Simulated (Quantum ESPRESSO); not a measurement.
# Bands by layer and vacuum level of monolayer T-MgI2, part 3 of 7

How far below the vacuum do the levels of monolayer T-MgI2 lie, and where along the normal do they sit?

Quantum ESPRESSO 7.5; DFT, PBEsol, plane waves, ultrasoft GBRV pseudopotentials, scalar-relativistic (the session's first sound run).

So far, gap on the k-mesh (eV): step 3 (relaxation) 3.60.

## 4. Self-consistent run

The self-consistent run comes first.

scf.in reads:

```
&control
  calculation = 'scf'
  prefix = 'pes'
  outdir = './tmp'
  pseudo_dir = './pp'
  tprnfor = .true.
/
&system
  ibrav = 0
  nat = 3
  ntyp = 2
  ecutwfc = 40.0
  ecutrho = 200.0
  occupations = 'smearing'
  nbnd = 20
  smearing = 'fd'
  degauss = 0.00147
/
&electrons
  conv_thr = 1.8e-08
  mixing_beta = 0.3
  electron_maxstep = 120
  mixing_mode = 'local-TF'
/
ATOMIC_SPECIES
I 126.9045 i_pbesol_v1.uspp.F.UPF
Mg 24.3050 mg_pbesol_v1.4.uspp.F.UPF
CELL_PARAMETERS angstrom
 4.084092820 -0.000000000 0.000000000
 -2.042046410 3.536928130 0.000000000
 0.000000000 0.000000000 18.440000000
ATOMIC_POSITIONS crystal
I 0.333333330 0.666666670 0.590738350
Mg 0.000000000 0.000000000 0.500000000
I 0.666666670 0.333333330 0.409261650
K_POINTS automatic
6 6 1 0 0 0
```

Command:

```console
$ OMP_NUM_THREADS=1 mpirun -n 4 pw.x -nk 4 -in scf.in > scf.out
```

The program printed:

```text
[banner, memory and clock lines left out]
Program PWSCF v.7.5 starts

          URL

     Message from routine setup:
     using ibrav=0 with symmetry is DISCOURAGED, use correct ibrav instead

     G-vector sticks info

     bravais-lattice index     =            0
     lattice parameter (alat)  =       7.7178  a.u.
     unit-cell volume          =    1797.5433 (a.u.)^3
     number of atoms/cell      =            3
     number of atomic types    =            2
     number of electrons       =        24.00
     number of Kohn-Sham states=           20
     kinetic-energy cutoff     =      40.0000  Ry
     charge density cutoff     =     200.0000  Ry
     scf convergence threshold =      1.8E-08
     mixing beta               =       0.3000
     number of iterations used =            8  local-TF  mixing
     Exchange-correlation= SLA  PW   PSX  PSC
                           (   1   4  10   8   0   0   0)

     celldm(1)=   7.717817  celldm(2)=   0.000000  celldm(3)=   0.000000
     celldm(4)=   0.000000  celldm(5)=   0.000000  celldm(6)=   0.000000

     crystal axes: (cart. coord. in units of alat)
               a(1) = (   1.000000  -0.000000   0.000000 )
               a(2) = (  -0.500000   0.866025   0.000000 )
               a(3) = (   0.000000   0.000000   4.515079 )

     reciprocal axes: (cart. coord. in units 2 pi/alat)
               b(1) = (  1.000000  0.577350 -0.000000 )
               b(2) = (  0.000000  1.154701 -0.000000 )
               b(3) = ( -0.000000 -0.000000  0.221480 )

     PseudoPot. # 1 for I  read from file:
     ./pp/i_pbesol_v1.uspp.F.UPF
     Pseudo is Ultrasoft + core correction, Zval =  7.0
     Generated by new atomic code, or converted to UPF format
     Using radial grid of  893 points,  6 beta functions with:
                l(1) =   0
                l(2) =   0
                l(3) =   1
                l(4) =   1
                l(5) =   2
                l(6) =   2
     Q(r) pseudized with  8 coefficients,  rinner =    1.500   1.500   1.500
                                                       1.500   1.500

     PseudoPot. # 2 for Mg read from file:
     ./pp/mg_pbesol_v1.4.uspp.F.UPF
     Pseudo is Ultrasoft, Zval = 10.0
     Generated by new atomic code, or converted to UPF format
     Using radial grid of  821 points,  7 beta functions with:
                l(1) =   0
                l(2) =   0
                l(3) =   0
                l(4) =   1
                l(5) =   1
                l(6) =   2
                l(7) =   2
     Q(r) pseudized with  8 coefficients,  rinner =    1.200   1.200   1.200
                                                       1.200   1.200

     atomic species   valence    mass     pseudopotential
     I                 7.00   126.90450     I ( 1.00)
     Mg               10.00    24.30500     Mg( 1.00)

     12 Sym. Ops., with inversion, found

   Cartesian axes

     site n.     atom                  positions (alat units)
         1        I      tau(   1) = (  -0.0000000   0.5773503   2.6672301  )
         2        Mg     tau(   2) = (   0.0000000   0.0000000   2.2575393  )
         3        I      tau(   3) = (   0.5000000   0.2886751   1.8478485  )

     number of k points=     7  Fermi-Dirac smearing, width (Ry)=  0.0015
                       cart. coord. in units 2pi/alat
        k(    1) = (   0.0000000   0.0000000   0.0000000), wk =   0.0555556
        k(    2) = (   0.0000000   0.1924501   0.0000000), wk =   0.3333333
        k(    3) = (   0.0000000   0.3849002   0.0000000), wk =   0.3333333
        k(    4) = (   0.0000000  -0.5773503   0.0000000), wk =   0.1666667
        k(    5) = (   0.1666667   0.2886751   0.0000000), wk =   0.3333333
        k(    6) = (   0.1666667   0.4811252   0.0000000), wk =   0.6666667
        k(    7) = (   0.3333333   0.5773503   0.0000000), wk =   0.1111111

     Dense  grid:    85867 G-vectors     FFT dimensions: (  36,  36, 160)

     Smooth grid:    61449 G-vectors     FFT dimensions: (  32,  32, 144)

     Check: negative core charge=   -0.000002

     Initial potential from superposition of free atoms

     starting charge      23.6996, renormalised to      24.0000

     negative rho (up, down):  4.159E-04 0.000E+00
     Starting wfcs are   13 randomized atomic wfcs +    7 random wfcs

     per-process dynamical memory:    61.4 Mb

     Self-consistent Calculation

     iteration #  1     ecut=    40.00 Ry     beta= 0.30
     Davidson diagonalization with overlap
     ethr =  1.00E-02,  avg # of iterations =  8.3

     Threshold (ethr) on eigenvalues was too large:
     Diagonalizing with lowered threshold

     Davidson diagonalization with overlap
     ethr =  2.65E-04,  avg # of iterations =  3.4

     negative rho (up, down):  1.481E-04 0.000E+00

     total energy              =    -255.62833919 Ry
     estimated scf accuracy    <       0.06395082 Ry

     iteration #  2     ecut=    40.00 Ry     beta= 0.30
     Davidson diagonalization with overlap
     ethr =  2.66E-04,  avg # of iterations =  1.0

     negative rho (up, down):  6.142E-07 0.000E+00

     total energy              =    -255.60034175 Ry
     estimated scf accuracy    <       0.04422239 Ry

     iteration #  3     ecut=    40.00 Ry     beta= 0.30
     Davidson diagonalization with overlap
     ethr =  1.84E-04,  avg # of iterations =  2.9

     total energy              =    -255.60615561 Ry
     estimated scf accuracy    <       0.00311353 Ry

     iteration #  4     ecut=    40.00 Ry     beta= 0.30
     Davidson diagonalization with overlap
     ethr =  1.30E-05,  avg # of iterations =  5.4

     total energy              =    -255.60630930 Ry
     estimated scf accuracy    <       0.00033781 Ry

     iteration #  5     ecut=    40.00 Ry     beta= 0.30
     Davidson diagonalization with overlap
     ethr =  1.41E-06,  avg # of iterations =  3.1

     total energy              =    -255.60634005 Ry
     estimated scf accuracy    <       0.00007988 Ry

     iteration #  6     ecut=    40.00 Ry     beta= 0.30
     Davidson diagonalization with overlap
     ethr =  3.33E-07,  avg # of iterations =  2.3

     total energy              =    -255.60635415 Ry
     estimated scf accuracy    <       0.00001045 Ry

     iteration #  7     ecut=    40.00 Ry     beta= 0.30
     Davidson diagonalization with overlap
     ethr =  4.36E-08,  avg # of iterations =  2.4

     negative rho (up, down):  1.534E-05 0.000E+00

     total energy              =    -255.60635452 Ry
     estimated scf accuracy    <       0.00000609 Ry

     iteration #  8     ecut=    40.00 Ry     beta= 0.30
     Davidson diagonalization with overlap
     ethr =  2.54E-08,  avg # of iterations =  1.9

     negative rho (up, down):  8.196E-05 0.000E+00

     total energy              =    -255.60635454 Ry
     estimated scf accuracy    <       0.00000158 Ry

     iteration #  9     ecut=    40.00 Ry     beta= 0.30
     Davidson diagonalization with overlap
     ethr =  6.60E-09,  avg # of iterations =  2.3

     negative rho (up, down):  1.226E-04 0.000E+00

     total energy              =    -255.60635481 Ry
     estimated scf accuracy    <       0.00000049 Ry

     iteration # 10     ecut=    40.00 Ry     beta= 0.30
     Davidson diagonalization with overlap
     ethr =  2.04E-09,  avg # of iterations =  2.9

     negative rho (up, down):  1.284E-04 0.000E+00

     total energy              =    -255.60635487 Ry
     estimated scf accuracy    <       0.00000008 Ry

     iteration # 11     ecut=    40.00 Ry     beta= 0.30
     Davidson diagonalization with overlap
     ethr =  3.15E-10,  avg # of iterations =  3.4

     negative rho (up, down):  8.114E-05 0.000E+00

     total energy              =    -255.60635490 Ry
     estimated scf accuracy    <       0.00000004 Ry

     iteration # 12     ecut=    40.00 Ry     beta= 0.30
     Davidson diagonalization with overlap
     ethr =  1.76E-10,  avg # of iterations =  2.0

     negative rho (up, down):  7.602E-05 0.000E+00

     End of self-consistent calculation

          k = 0.0000 0.0000 0.0000 (  7685 PWs)   bands (ev):

   -77.4389 -44.3948 -44.3948 -44.3919 -14.7863 -14.2296  -5.9165  -3.5079
    -2.9629  -2.9629  -2.6738  -2.6738   1.4385   2.1754   3.0057   3.2375
     3.9647   4.0936   4.0936   5.4078

          k = 0.0000 0.1925 0.0000 (  7671 PWs)   bands (ev):

   -77.4389 -44.3951 -44.3949 -44.3918 -14.6364 -14.1348  -5.7885  -4.1113
    -3.5547  -3.3450  -3.2765  -2.7794   2.1248   2.7333   3.3212   3.3789
     3.8041   4.3273   4.5656   4.9209

          k = 0.0000 0.3849 0.0000 (  7664 PWs)   bands (ev):

   -77.4389 -44.3958 -44.3950 -44.3917 -14.2830 -13.9495  -5.9423  -5.3826
    -4.3716  -3.7310  -3.3800  -3.0578   1.3914   2.6859   3.1862   4.1296
     4.1794   4.8596   4.9121   5.2428

          k = 0.0000-0.5774 0.0000 (  7682 PWs)   bands (ev):

   -77.4389 -44.3961 -44.3951 -44.3916 -14.0440 -13.8886  -6.4183  -5.8043
    -4.2181  -3.9182  -3.5213  -3.1963   0.9220   2.6717   2.7613   3.7696
     4.7835   5.6669   5.7160   6.0868

          k = 0.1667 0.2887 0.0000 (  7656 PWs)   bands (ev):

   -77.4389 -44.3955 -44.3950 -44.3917 -14.3824 -13.9926  -5.7443  -4.9195
    -4.4955  -3.5721  -3.5077  -3.1916   2.2150   3.2200   3.3842   4.0502
     4.2369   4.4993   4.6483   4.7981

          k = 0.1667 0.4811 0.0000 (  7694 PWs)   bands (ev):

   -77.4389 -44.3959 -44.3953 -44.3916 -14.0610 -13.8756  -6.1517  -5.5627
    -4.6297  -4.2350  -3.6846  -3.3537   1.6359   3.2496   3.6526   3.9705
     4.4646   5.1303   5.7551   6.0138

          k = 0.3333 0.5774 0.0000 (  7710 PWs)   bands (ev):

   -77.4389 -44.3957 -44.3957 -44.3916 -13.8914 -13.8914  -5.9967  -5.3222
    -5.3222  -4.8147  -3.5804  -3.5804   1.7461   3.6415   3.6415   5.3584
     5.4076   5.7510   5.7510   6.0722

     the Fermi energy is    -1.5813 ev

!    total energy              =    -255.60635491 Ry
     estimated scf accuracy    <          1.8E-09 Ry
     smearing contrib. (-TS)   =       0.00000000 Ry
     internal energy E=F+TS    =    -255.60635491 Ry

     The total energy is F=E-TS. E is the sum of the following terms:
     one-electron contribution =    -552.42021047 Ry
     hartree contribution      =     274.85630315 Ry
     xc contribution           =    -112.47119109 Ry
     ewald contribution        =     134.42874350 Ry

     convergence has been achieved in  12 iterations

     negative rho (up, down):  7.602E-05 0.000E+00

     Forces acting on atoms (cartesian axes, Ry/au):

     atom    1 type  1   force =     0.00000000    0.00000000    0.00230234
     atom    2 type  2   force =     0.00000000   -0.00000000    0.00000000
     atom    3 type  1   force =     0.00000000    0.00000000   -0.00230234

     Total force =     0.003256     Total SCF correction =     0.000026

     XML data file, charge density, pseudopotentials, collected wavefunctions

                                        0.00s GPU  (     110 calls)
```

The job ended after 13 s (4 MPI ranks of Arm Neoverse V2, shared host).

Numbers from this step:

| Quantity | Value |
| --- | --- |
| free energy | -3477.7016 eV |

## 5. Planar potential and vacuum level

pp.x writes the bare plus Hartree potential and average.x takes its planar mean, whose flat part in the vacuum is the vacuum level.

pp.in reads:

```
&inputpp
  prefix = 'pes'
  outdir = './tmp'
  filplot = 'v.dat'
  plot_num = 11
/
```

average.in reads:

```
1
v.dat
1.0
400
3
3.779
```

Command:

```console
$ OMP_NUM_THREADS=1 pp.x -in pp.in > pp.out
$ OMP_NUM_THREADS=1 average.x < average.in > average.out
```

The program printed:

```text
[banner, memory and clock lines left out]
Program POST-PROC v.7.5 starts

          URL

     ./tmp/pes.save/

     IMPORTANT: XC functional enforced from input :
     Exchange-correlation= PBESOL
                           (   1   4  10   8   0   0   0)
     Any further DFT definition will be discarded
     Please, verify this is what you really want

     G-vector sticks info

     Check: negative core charge=   -0.000002

     negative rho (up, down):  7.602E-05 0.000E+00

     Calling punch_plot, plot_num =  11
     Writing data to file  v.dat
     Message from routine chdens:
     namelist plot not found or invalid, exiting
```

Wall time 2 s (1 MPI rank).

This step gave:

| Item | Value |
| --- | --- |
| ionisation potential, upper face | 6.306 eV |
| upper vacuum level less the lowest empty level (Kohn–Sham affinity) | 2.710 eV |
| ionisation potential, lower face | 6.306 eV |

From the valence-band maximum. Table of planar mean, electrostatic potential by z:

```csv
z (Å),"planar mean, electrostatic potential (eV)"
0.0,6.31
0.5,6.31
1.0,6.31
1.5,6.31
2.0,6.31
2.5,6.31
3.0,6.31
3.5,6.31
4.0,6.30
4.5,6.30
5.0,6.28
5.5,6.19
6.0,5.76
6.5,3.86
7.0,-4.07
7.5,-11.2
8.0,-7.17
8.5,-0.876
9.0,-3.49
9.5,-3.02
10.0,-1.17
10.5,-8.10
11.0,-10.9
11.5,-2.84
12.0,4.26
12.5,5.85
13.0,6.21
13.5,6.28
14.0,6.30
14.5,6.30
15.0,6.31
15.5,6.31
16.0,6.31
16.5,6.31
17.0,6.31
17.5,6.31
18.0,6.31
```

(Part 3 of 7 ends here.)

[Logs are printed without paths, hosts, clocks, repeated set-up lines and the standing remarks that a program may print on its own settings, such as how far it seeks lower states.]

[Hosts, paths, dates, database ids (printed as entryN), source tags and the programs' standing remarks are cut or masked in the printed files.]

[Maps of the electrostatic potential energy from the unnamed code leave out the sawtooth potential of an applied field or a dipole correction, so their vacuum need not be flat; work functions include it.]
